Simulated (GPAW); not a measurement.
# InCl (Cmcm): the In K absorption edge

Aim: the near-edge shape at the In K edge of InCl (Cmcm), and what the core hole does to it.

Main program and level: GPAW 26.7.0; X-ray absorption from dipole matrix elements to empty bands, plane-wave PAW LDA.

This is a report of a sequence of runs, with most program output left out.

### 1. The structure

The structure is orthorhombic, space group Cmcm (No. 63). The conventional cell has a = 4.327 Å, b = 12.215 Å, c = 4.434 Å, α = 90.00°, β = 90.00°, γ = 90.00°. Nearest to In lie 5 Cl at 2.82 to 3.16 Å. Cl has 5 In at 2.82 to 3.16 Å nearest. Farther neighbours and most contacts between anions are not listed.

### 2. The field without a hole

A plain self-consistent run shows whether there is a gap, which decides the set-up of the core-hole run.

scf.py

```python
import numpy as np
from ase import Atoms
from ase.parallel import parprint, paropen
from gpaw import GPAW, PW, FermiDirac, Mixer, MixerDif, setup_paths
from gpaw.test import gen
setup_paths.insert(0, '.')
gen('In', name='nch1s', xcname='LDA', corehole=(1, 0, 0), write_xml=True)
from gpaw.mpi import world
world.barrier()

atoms = Atoms('In2Cl2',
    cell=[[2.16343599, -6.10763665, 0],
     [2.16343599, 6.10763665, 0],
     [0, 0, 4.43369647]],
    scaled_positions=[[0.60969874, 0.39030126, 0.25],
     [0.39030126, 0.60969874, 0.75],
     [0.1595731, 0.8404269, 0.75],
     [0.8404269, 0.1595731, 0.25]],
    pbc=True)
atoms.calc = calc = GPAW(legacy_gpaw=True, mode=PW(430, force_complex_dtype=True), xc='LDA', setups={0: 'nch1s'},
    kpts={'size': (6, 6, 6), 'gamma': True}, occupations=FermiDirac(0.05),
    charge=0, mixer=Mixer(0.1, 5, 50), maxiter=150,
    convergence={'density': 0.0001, 'eigenstates': 1e-6}, txt='scf.txt')
energy = atoms.get_potential_energy() + calc.get_reference_energy()
ef = calc.get_fermi_level()
out = dict(energy=energy, fermi=ef, forces=atoms.get_forces().tolist())
parprint(f'all-electron energy {energy:.4f} eV, Fermi level {ef:.4f} eV')
ev = np.array([[calc.get_eigenvalues(k, s) for k in range(len(calc.get_ibz_k_points()))] for s in range(calc.get_number_of_spins())])
out['homo'], out['lumo'], out['counts'] = ev[ev < ef].max(), ev[ev > ef].min(), sorted(set((ev < ef).sum((0, 2)).tolist()))
out['filled'] = (ev[:, 0] < ef).sum(1).tolist()
import json
with paropen('out.json', 'w') as f:
    json.dump(out, f)
```

The run is started by

```sh
$ OMP_NUM_THREADS=1 mpirun -n 4 gpaw python scf.py
```

It took 13 s on 4 MPI ranks of AMD EPYC 9R14 (Zen 4), shared host; peak memory 0.23 GiB; 51 s of CPU time.

The mesh shows a gap of 1.09 eV, so the hole is first treated in a charged cell, without the excited electron.

### 3. Spectrum without a core hole, In atom 1

This cheap baseline ignores the attraction of the hole: it shows the absorber's empty states as they are in the ground state. The data set with a hole of occupation 0 only carries the core orbital.

The absorber has 1 Cl at 2.82 Å and 4 Cl at 3.16 Å (distorted square pyramidal, site symmetry m2m).

xas.py

```python
import numpy as np
from ase import Atoms
from ase.parallel import parprint, paropen
from gpaw import GPAW, PW, FermiDirac, Mixer, MixerDif, setup_paths
from gpaw.test import gen
setup_paths.insert(0, '.')
gen('In', name='nch1s', xcname='LDA', corehole=(1, 0, 0), write_xml=True)
from gpaw.mpi import world
world.barrier()

atoms = Atoms('In2Cl2',
    cell=[[2.16343599, -6.10763665, 0],
     [2.16343599, 6.10763665, 0],
     [0, 0, 4.43369647]],
    scaled_positions=[[0.60969874, 0.39030126, 0.25],
     [0.39030126, 0.60969874, 0.75],
     [0.1595731, 0.8404269, 0.75],
     [0.8404269, 0.1595731, 0.25]],
    pbc=True)
atoms.calc = calc = GPAW(legacy_gpaw=True, mode=PW(430, force_complex_dtype=True), xc='LDA', setups={0: 'nch1s'},
    kpts={'size': (6, 6, 6), 'gamma': True}, occupations=FermiDirac(0.02),
    charge=0, mixer=Mixer(0.1, 5, 50), maxiter=150,
    convergence={'density': 0.0001, 'eigenstates': 1e-6}, txt='scf.txt')
energy = atoms.get_potential_energy() + calc.get_reference_energy()
ef = calc.get_fermi_level()
out = dict(energy=energy, fermi=ef, forces=atoms.get_forces().tolist())
parprint(f'all-electron energy {energy:.4f} eV, Fermi level {ef:.4f} eV')
ev = np.array([[calc.get_eigenvalues(k, s) for k in range(len(calc.get_ibz_k_points()))] for s in range(calc.get_number_of_spins())])
out['homo'], out['lumo'], out['counts'] = ev[ev < ef].max(), ev[ev > ef].min(), sorted(set((ev < ef).sum((0, 2)).tolist()))
out['filled'] = (ev[:, 0] < ef).sum(1).tolist()

from ase.units import Ha
from gpaw.xas import dipole_matrix_elements
nb = int(calc.get_number_of_electrons() / 2) + 73
top, nb = nb, nb + 8 + nb // 12
nscf = calc.fixed_density(kpts={'size': (5, 5, 4), 'gamma': True}, nbands=nb,
    convergence={'bands': top, 'eigenstates': 5e-3}, maxiter=60, txt='nscf.txt')
cell = atoms.cell.array
ops = [cell.T @ U.T @ np.linalg.inv(cell.T) for U in nscf.wfs.kd.symmetry.op_scc]
filled = [20]  # bands filled in the ground state, by spin
E = np.arange(-25, 34, 0.1)
fwhm = np.interp(E, [4, 25], [7.91, 7.91])
Y, X, zero, highest = 0, 0, 1e9, 1e9
for spin in range(nscf.get_number_of_spins()):
    wfs = nscf.wfs
    mine = wfs.bd.get_slice()  # this rank's bands
    A = dipole_matrix_elements(wfs.setups[0])
    eps = np.zeros((wfs.kd.nibzkpts, nb))
    d = np.zeros((3, A.shape[1], wfs.kd.nibzkpts, nb), complex)
    for kpt in wfs.kpt_u:
        if kpt.s == spin and 0 in kpt.P_ani:
            eps[kpt.k, mine] = kpt.eps_n * Ha
            d[:, :, kpt.k, mine] = (kpt.weight * wfs.nspins / 2) ** 0.5 * np.inner(A, kpt.P_ani[0])
    world.sum(eps)
    world.sum(d)
    T = np.einsum('amkn,bmkn->abkn', d, d.conj()).real
    T = sum(np.einsum('ai,ijkn,bj->abkn', R, T, R) for R in ops) / len(ops)
    empty = np.ones_like(eps, bool) & (np.arange(nb) >= filled[spin])
    zero, highest = min(zero, eps[empty].min()), min(highest, eps[:, top - 1].min())
    lines = [(eps, T, empty)] if spin == 0 else lines + [(eps, T, empty)]
for eps, T, empty in lines:
    f = np.einsum('aakn->akn', T).reshape(3, -1)
    x = eps.ravel() - zero
    w = np.interp(x, E, fwhm) / 2.35482
    g = np.exp(-0.5 * ((E[:, None] - x) / w) ** 2) / (w * (2 * np.pi) ** 0.5)
    Y = Y + (f * empty.ravel()) @ g.T
    X = X + (f * ~empty.ravel()) @ g.T
out.update(E=E.round(2).tolist(), xas=Y.tolist(), xes=X.tolist(), zero=zero, valid=highest - zero, nk=len(eps), nb=nb)
for i in range(0, len(E), 10):
    parprint(f'{E[i]:7.2f}', *(f'{v:10.3e}' for v in Y[:, i]))
import json
with paropen('out.json', 'w') as f:
    json.dump(out, f)
```

The run is started by

```sh
$ OMP_NUM_THREADS=1 mpirun -n 4 gpaw python xas.py
```

Run time: 26 s. Hardware: 4 MPI ranks; peak memory 0.32 GiB.

The In K spectrum, In atom 1, no core hole (energy from the lowest empty level; intensity scaled to a mean of 1 over the first 20 eV; polarised curves are means over the symmetry-equivalent atoms):

| E (eV) | isotropic | ε ∥ x | ε ∥ y | ε ∥ z |
| --- | --- | --- | --- | --- |
| -2.0 | 0.48 | 0.53 | 0.41 | 0.50 |
| -1.0 | 0.67 | 0.74 | 0.59 | 0.69 |
| 0.0 | 0.88 | 0.96 | 0.78 | 0.90 |
| 1.0 | 1.07 | 1.15 | 0.97 | 1.10 |
| 2.0 | 1.22 | 1.29 | 1.14 | 1.25 |
| 3.0 | 1.31 | 1.34 | 1.26 | 1.33 |
| 4.0 | 1.32 | 1.31 | 1.33 | 1.33 |
| 5.0 | 1.27 | 1.22 | 1.33 | 1.27 |
| 6.0 | 1.18 | 1.10 | 1.27 | 1.17 |
| 7.0 | 1.07 | 0.99 | 1.18 | 1.05 |
| 8.0 | 0.97 | 0.91 | 1.08 | 0.94 |
| 9.0 | 0.90 | 0.86 | 0.97 | 0.86 |
| 10.0 | 0.85 | 0.85 | 0.89 | 0.82 |
| 11.0 | 0.84 | 0.87 | 0.83 | 0.81 |
| 12.0 | 0.84 | 0.90 | 0.79 | 0.83 |
| 13.0 | 0.86 | 0.92 | 0.78 | 0.86 |
| 14.0 | 0.87 | 0.94 | 0.79 | 0.89 |
| 15.0 | 0.89 | 0.95 | 0.81 | 0.91 |
| 16.0 | 0.90 | 0.94 | 0.84 | 0.92 |
| 17.0 | 0.90 | 0.91 | 0.88 | 0.92 |
| 18.0 | 0.90 | 0.87 | 0.92 | 0.90 |
| 19.0 | 0.89 | 0.84 | 0.95 | 0.89 |
| 20.0 | 0.89 | 0.81 | 0.98 | 0.87 |
| 21.0 | 0.89 | 0.80 | 0.99 | 0.87 |
| 22.0 | 0.89 | 0.80 | 0.98 | 0.87 |
| 23.0 | 0.89 | 0.82 | 0.96 | 0.87 |
| 24.0 | 0.88 | 0.85 | 0.92 | 0.88 |
| 25.0 | 0.88 | 0.87 | 0.87 | 0.89 |
| 26.0 | 0.87 | 0.90 | 0.82 | 0.89 |
| 27.0 | 0.86 | 0.92 | 0.76 | 0.89 |
| 28.0 | 0.84 | 0.93 | 0.72 | 0.89 |
| 29.0 | 0.83 | 0.93 | 0.69 | 0.88 |
| 30.0 | 0.83 | 0.93 | 0.68 | 0.88 |
| 31.0 | 0.83 | 0.92 | 0.69 | 0.88 |
| 32.0 | 0.84 | 0.91 | 0.72 | 0.88 |

Main maxima below 29 eV (height): 3.6 eV (1.33) and 16.8 eV (0.90). A K edge sees empty p states on the absorber.

The same matrix elements for filled bands give the In K emission of In atom 1 (ground-state approximation; energy from the lowest empty level, largest value 1):

| E (eV) | emission |
| --- | --- |
| -24.00 | 0.00 |
| -23.25 | 0.00 |
| -22.50 | 0.00 |
| -21.75 | 0.00 |
| -21.00 | 0.01 |
| -20.25 | 0.01 |
| -19.50 | 0.01 |
| -18.75 | 0.02 |
| -18.00 | 0.02 |
| -17.25 | 0.02 |
| -16.50 | 0.02 |
| -15.75 | 0.03 |
| -15.00 | 0.03 |
| -14.25 | 0.04 |
| -13.50 | 0.05 |
| -12.75 | 0.07 |
| -12.00 | 0.10 |
| -11.25 | 0.15 |
| -10.50 | 0.22 |
| -9.75 | 0.31 |
| -9.00 | 0.42 |
| -8.25 | 0.54 |
| -7.50 | 0.66 |
| -6.75 | 0.79 |
| -6.00 | 0.89 |
| -5.25 | 0.96 |
| -4.50 | 1.00 |
| -3.75 | 0.99 |
| -3.00 | 0.94 |
| -2.25 | 0.85 |
| -1.50 | 0.74 |
| -0.75 | 0.62 |
| 0.00 | 0.49 |
| 0.75 | 0.37 |
| 1.50 | 0.27 |
| 2.25 | 0.19 |
| 3.00 | 0.13 |

Emission maxima: -4.2 eV (1.00).

### 4. Supercell without a hole, the energy reference

The photon energy needs a difference of total energies, so the cell and mesh of the coming hole run are first run without a hole.

Changes to scf.py since step 2:

```diff
@@ -10,13 +10,17 @@
 
-atoms = Atoms('In2Cl2',
-    cell=[[2.16343599, -6.10763665, 0],
-     [2.16343599, 6.10763665, 0],
-     [0, 0, 4.43369647]],
-    scaled_positions=[[0.60969874, 0.39030126, 0.25],
-     [0.39030126, 0.60969874, 0.75],
-     [0.1595731, 0.8404269, 0.75],
-     [0.8404269, 0.1595731, 0.25]],
+atoms = Atoms('In4Cl4',
+    cell=[[4.32687197, 0, 4.43369647],
+     [-4.32687197, 0, 4.43369647],
+     [2.16343599, -6.10763665, 0]],
+    scaled_positions=[[0.32015063, 0.92984937, 0.21939748],
+     [0.82015063, 0.42984937, 0.21939748],
+     [0.67984937, 0.07015063, 0.78060252],
+     [0.17984937, 0.57015063, 0.78060252],
+     [0.79521345, 0.95478655, 0.3191462],
+     [0.29521345, 0.45478655, 0.3191462],
+     [0.20478655, 0.04521345, 0.6808538],
+     [0.70478655, 0.54521345, 0.6808538]],
     pbc=True)
 atoms.calc = calc = GPAW(legacy_gpaw=True, mode=PW(430, force_complex_dtype=True), xc='LDA', setups={0: 'nch1s'},
-    kpts={'size': (6, 6, 6), 'gamma': True}, occupations=FermiDirac(0.05),
+    kpts={'size': (3, 3, 3), 'gamma': True}, occupations=FermiDirac(0.02),
     charge=0, mixer=Mixer(0.1, 5, 50), maxiter=150,
```

The run is started by

```sh
$ OMP_NUM_THREADS=1 mpirun -n 4 gpaw python scf.py
```

It took 12 s on 4 MPI ranks; peak memory 0.25 GiB.

Reference energy: -689441.940 eV with the cores included.

### 5. Spectrum with FCH, In atom 1

The holes are 6.2 Å apart. In GPAW the data set carries the hole's charge, so charge=0 means a charged cell and charge=-1 a neutral one. The excited electron is left out and a uniform background balances the charge. After the field has converged, empty bands are computed with the density fixed and the dipole matrix elements are summed.

Changes to xas.py since step 3:

```diff
@@ -6,3 +6,3 @@
 setup_paths.insert(0, '.')
-gen('In', name='nch1s', xcname='LDA', corehole=(1, 0, 0), write_xml=True)
+gen('In', name='fch1s', xcname='LDA', corehole=(1, 0, 1), write_xml=True)
 from gpaw.mpi import world
@@ -10,13 +10,17 @@
 
-atoms = Atoms('In2Cl2',
-    cell=[[2.16343599, -6.10763665, 0],
-     [2.16343599, 6.10763665, 0],
-     [0, 0, 4.43369647]],
-    scaled_positions=[[0.60969874, 0.39030126, 0.25],
-     [0.39030126, 0.60969874, 0.75],
-     [0.1595731, 0.8404269, 0.75],
-     [0.8404269, 0.1595731, 0.25]],
+atoms = Atoms('In4Cl4',
+    cell=[[4.32687197, 0, 4.43369647],
+     [-4.32687197, 0, 4.43369647],
+     [2.16343599, -6.10763665, 0]],
+    scaled_positions=[[0.32015063, 0.92984937, 0.21939748],
+     [0.82015063, 0.42984937, 0.21939748],
+     [0.67984937, 0.07015063, 0.78060252],
+     [0.17984937, 0.57015063, 0.78060252],
+     [0.79521345, 0.95478655, 0.3191462],
+     [0.29521345, 0.45478655, 0.3191462],
+     [0.20478655, 0.04521345, 0.6808538],
+     [0.70478655, 0.54521345, 0.6808538]],
     pbc=True)
-atoms.calc = calc = GPAW(legacy_gpaw=True, mode=PW(430, force_complex_dtype=True), xc='LDA', setups={0: 'nch1s'},
-    kpts={'size': (6, 6, 6), 'gamma': True}, occupations=FermiDirac(0.02),
+atoms.calc = calc = GPAW(legacy_gpaw=True, mode=PW(430, force_complex_dtype=True), xc='LDA', setups={0: 'fch1s'},
+    kpts={'size': (3, 3, 3), 'gamma': True}, occupations=FermiDirac(0.02),
     charge=0, mixer=Mixer(0.1, 5, 50), maxiter=150,
@@ -33,5 +37,5 @@
 from gpaw.xas import dipole_matrix_elements
-nb = int(calc.get_number_of_electrons() / 2) + 73
+nb = int(calc.get_number_of_electrons() / 2) + 142
 top, nb = nb, nb + 8 + nb // 12
-nscf = calc.fixed_density(kpts={'size': (5, 5, 4), 'gamma': True}, nbands=nb,
+nscf = calc.fixed_density(kpts={'size': (3, 3, 3), 'gamma': True}, nbands=nb,
     convergence={'bands': top, 'eigenstates': 5e-3}, maxiter=60, txt='nscf.txt')
@@ -39,4 +43,4 @@
 ops = [cell.T @ U.T @ np.linalg.inv(cell.T) for U in nscf.wfs.kd.symmetry.op_scc]
-filled = [20]  # bands filled in the ground state, by spin
-E = np.arange(-25, 34, 0.1)
+filled = [40]  # bands filled in the ground state, by spin
+E = np.arange(-6, 34, 0.1)
 fwhm = np.interp(E, [4, 25], [7.91, 7.91])
```

The run is started by

```sh
$ OMP_NUM_THREADS=1 mpirun -n 4 gpaw python xas.py
```

Run time: 40 s. Hardware: 4 MPI ranks; peak memory 0.38 GiB; 2.6 min of CPU time.

The In K spectrum, In atom 1, full core hole (charged cell) (energy from the lowest empty level; intensity scaled to a mean of 1 over the first 20 eV; polarised curves are means over the symmetry-equivalent atoms):

| E (eV) | isotropic | ε ∥ x | ε ∥ y | ε ∥ z |
| --- | --- | --- | --- | --- |
| -2.0 | 0.93 | 1.05 | 0.80 | 0.94 |
| -1.4 | 1.08 | 1.21 | 0.95 | 1.10 |
| -0.8 | 1.23 | 1.35 | 1.09 | 1.24 |
| -0.2 | 1.35 | 1.47 | 1.22 | 1.37 |
| 0.4 | 1.45 | 1.56 | 1.33 | 1.46 |
| 1.0 | 1.52 | 1.61 | 1.42 | 1.53 |
| 1.6 | 1.55 | 1.61 | 1.48 | 1.56 |
| 2.2 | 1.54 | 1.57 | 1.51 | 1.55 |
| 2.8 | 1.51 | 1.50 | 1.51 | 1.50 |
| 3.4 | 1.44 | 1.41 | 1.48 | 1.43 |
| 4.0 | 1.35 | 1.29 | 1.42 | 1.34 |
| 4.6 | 1.26 | 1.17 | 1.35 | 1.24 |
| 5.2 | 1.15 | 1.06 | 1.27 | 1.13 |
| 5.8 | 1.06 | 0.96 | 1.18 | 1.03 |
| 6.4 | 0.97 | 0.87 | 1.10 | 0.94 |
| 7.0 | 0.89 | 0.81 | 1.01 | 0.86 |
| 7.6 | 0.84 | 0.77 | 0.94 | 0.80 |
| 8.2 | 0.79 | 0.75 | 0.87 | 0.76 |
| 8.8 | 0.77 | 0.75 | 0.81 | 0.73 |
| 9.4 | 0.75 | 0.76 | 0.77 | 0.72 |
| 10.0 | 0.75 | 0.78 | 0.74 | 0.73 |
| 10.6 | 0.76 | 0.81 | 0.72 | 0.74 |
| 11.2 | 0.77 | 0.83 | 0.71 | 0.76 |
| 11.8 | 0.79 | 0.86 | 0.71 | 0.79 |
| 12.4 | 0.80 | 0.88 | 0.72 | 0.82 |
| 13.0 | 0.82 | 0.90 | 0.73 | 0.84 |
| 13.6 | 0.84 | 0.91 | 0.74 | 0.86 |
| 14.2 | 0.85 | 0.91 | 0.77 | 0.88 |
| 14.8 | 0.86 | 0.91 | 0.79 | 0.89 |
| 15.4 | 0.87 | 0.90 | 0.81 | 0.90 |
| 16.0 | 0.87 | 0.88 | 0.84 | 0.89 |
| 16.6 | 0.87 | 0.87 | 0.86 | 0.89 |
| 17.2 | 0.87 | 0.85 | 0.89 | 0.88 |
| 17.8 | 0.87 | 0.83 | 0.91 | 0.87 |
| 18.4 | 0.86 | 0.81 | 0.92 | 0.86 |
| 19.0 | 0.86 | 0.79 | 0.94 | 0.85 |
| 19.6 | 0.86 | 0.78 | 0.94 | 0.84 |
| 20.2 | 0.85 | 0.77 | 0.95 | 0.84 |
| 20.8 | 0.85 | 0.77 | 0.94 | 0.84 |
| 21.4 | 0.85 | 0.78 | 0.94 | 0.84 |
| 22.0 | 0.85 | 0.79 | 0.92 | 0.84 |
| 22.6 | 0.85 | 0.80 | 0.91 | 0.85 |
| 23.2 | 0.85 | 0.82 | 0.88 | 0.85 |
| 23.8 | 0.85 | 0.84 | 0.86 | 0.86 |
| 24.4 | 0.85 | 0.85 | 0.83 | 0.86 |
| 25.0 | 0.85 | 0.87 | 0.80 | 0.86 |
| 25.6 | 0.84 | 0.89 | 0.77 | 0.87 |
| 26.2 | 0.83 | 0.90 | 0.74 | 0.87 |
| 26.8 | 0.83 | 0.90 | 0.71 | 0.86 |
| 27.4 | 0.82 | 0.91 | 0.69 | 0.86 |
| 28.0 | 0.81 | 0.91 | 0.67 | 0.86 |
| 28.6 | 0.81 | 0.91 | 0.66 | 0.85 |
| 29.2 | 0.80 | 0.90 | 0.66 | 0.85 |
| 29.8 | 0.80 | 0.90 | 0.67 | 0.85 |
| 30.4 | 0.80 | 0.89 | 0.68 | 0.85 |
| 31.0 | 0.81 | 0.88 | 0.70 | 0.85 |
| 31.6 | 0.81 | 0.87 | 0.72 | 0.85 |

Main maxima below 29 eV (height): 1.8 eV (1.55) and 16.4 eV (0.87). 

### 6. Spectrum with HCH, In atom 1

The holes are 6.2 Å apart. The data set carries half a charge, which charge=0 leaves uncompensated but for the background. Half a hole is Slater's transition state, a compromise that weakens the attraction. After the field has converged, empty bands are computed with the density fixed and the dipole matrix elements are summed.

Changed against the first core-hole run: core hole from full to half.

Changes to xas.py since step 5:

```diff
@@ -6,3 +6,3 @@
 setup_paths.insert(0, '.')
-gen('In', name='fch1s', xcname='LDA', corehole=(1, 0, 1), write_xml=True)
+gen('In', name='hch1s', xcname='LDA', corehole=(1, 0, 0.5), write_xml=True)
 from gpaw.mpi import world
@@ -23,3 +23,3 @@
     pbc=True)
-atoms.calc = calc = GPAW(legacy_gpaw=True, mode=PW(430, force_complex_dtype=True), xc='LDA', setups={0: 'fch1s'},
+atoms.calc = calc = GPAW(legacy_gpaw=True, mode=PW(430, force_complex_dtype=True), xc='LDA', setups={0: 'hch1s'},
     kpts={'size': (3, 3, 3), 'gamma': True}, occupations=FermiDirac(0.02),
```

Elapsed: 40 s, on 4 MPI ranks; peak memory 0.38 GiB; 2.6 min of CPU time.

| E (eV) | first run | this run |
| --- | --- | --- |
| -2.0 | 0.93 | 0.72 |
| -1.0 | 1.18 | 0.95 |
| 0.0 | 1.39 | 1.17 |
| 1.0 | 1.52 | 1.33 |
| 2.0 | 1.55 | 1.42 |
| 3.0 | 1.49 | 1.42 |
| 4.0 | 1.35 | 1.35 |
| 5.0 | 1.19 | 1.23 |
| 6.0 | 1.03 | 1.10 |
| 7.0 | 0.89 | 0.97 |
| 8.0 | 0.80 | 0.87 |
| 9.0 | 0.76 | 0.81 |
| 10.0 | 0.75 | 0.79 |
| 11.0 | 0.76 | 0.79 |
| 12.0 | 0.79 | 0.81 |
| 13.0 | 0.82 | 0.83 |
| 14.0 | 0.85 | 0.86 |
| 15.0 | 0.86 | 0.87 |
| 16.0 | 0.87 | 0.88 |
| 17.0 | 0.87 | 0.88 |
| 18.0 | 0.87 | 0.87 |
| 19.0 | 0.86 | 0.87 |
| 20.0 | 0.85 | 0.86 |
| 21.0 | 0.85 | 0.86 |
| 22.0 | 0.85 | 0.86 |
| 23.0 | 0.85 | 0.86 |
| 24.0 | 0.85 | 0.86 |
| 25.0 | 0.85 | 0.85 |
| 26.0 | 0.84 | 0.84 |
| 27.0 | 0.83 | 0.83 |
| 28.0 | 0.81 | 0.82 |
| 29.0 | 0.81 | 0.81 |
| 30.0 | 0.80 | 0.81 |
| 31.0 | 0.81 | 0.81 |
| 32.0 | 0.82 | 0.82 |

The scaled spectrum changes by 7 % r.m.s. The highest intensity below 24 eV goes from 1.8 eV (1.55) to 2.6 eV (1.43).

### 7. Reference energy of the cell

The cell and mesh change for the next run, so it gets a reference energy of its own.

Changes to scf.py since step 4:

```diff
@@ -10,17 +10,13 @@
 
-atoms = Atoms('In4Cl4',
-    cell=[[4.32687197, 0, 4.43369647],
-     [-4.32687197, 0, 4.43369647],
+atoms = Atoms('In2Cl2',
+    cell=[[4.32687197, 0, 0],
+     [0, 0, 4.43369647],
      [2.16343599, -6.10763665, 0]],
-    scaled_positions=[[0.32015063, 0.92984937, 0.21939748],
-     [0.82015063, 0.42984937, 0.21939748],
-     [0.67984937, 0.07015063, 0.78060252],
-     [0.17984937, 0.57015063, 0.78060252],
-     [0.79521345, 0.95478655, 0.3191462],
-     [0.29521345, 0.45478655, 0.3191462],
-     [0.20478655, 0.04521345, 0.6808538],
-     [0.70478655, 0.54521345, 0.6808538]],
+    scaled_positions=[[0.39030126, 0.25, 0.21939748],
+     [0.60969874, 0.75, 0.78060252],
+     [0.8404269, 0.75, 0.3191462],
+     [0.1595731, 0.25, 0.6808538]],
     pbc=True)
 atoms.calc = calc = GPAW(legacy_gpaw=True, mode=PW(430, force_complex_dtype=True), xc='LDA', setups={0: 'nch1s'},
-    kpts={'size': (3, 3, 3), 'gamma': True}, occupations=FermiDirac(0.02),
+    kpts={'size': (5, 4, 5), 'gamma': True}, occupations=FermiDirac(0.02),
     charge=0, mixer=Mixer(0.1, 5, 50), maxiter=150,
```

The run is started by

```sh
$ OMP_NUM_THREADS=1 mpirun -n 4 gpaw python scf.py
```

Wall time 10 s (4 MPI ranks); peak memory 0.21 GiB.

(Part 1 of 2 ends here.)

[Logs are printed without paths, hosts, clocks, repeated set-up lines and the standing remarks that a program may print on its own settings, such as how far it seeks lower states.]

[Hosts, paths, dates, database ids (printed as entryN), source tags and the programs' standing remarks are cut or masked in the printed files.]

[Lists of maxima count a maximum above −3 eV only where it reaches 4 % of the highest in the window and stands out from its surroundings by 2 % of it (1.5 % where it reaches 55 %); shoulders and weaker maxima are passed over, and of the rest the first, up to two pre-edge ones and the few strongest are named.]
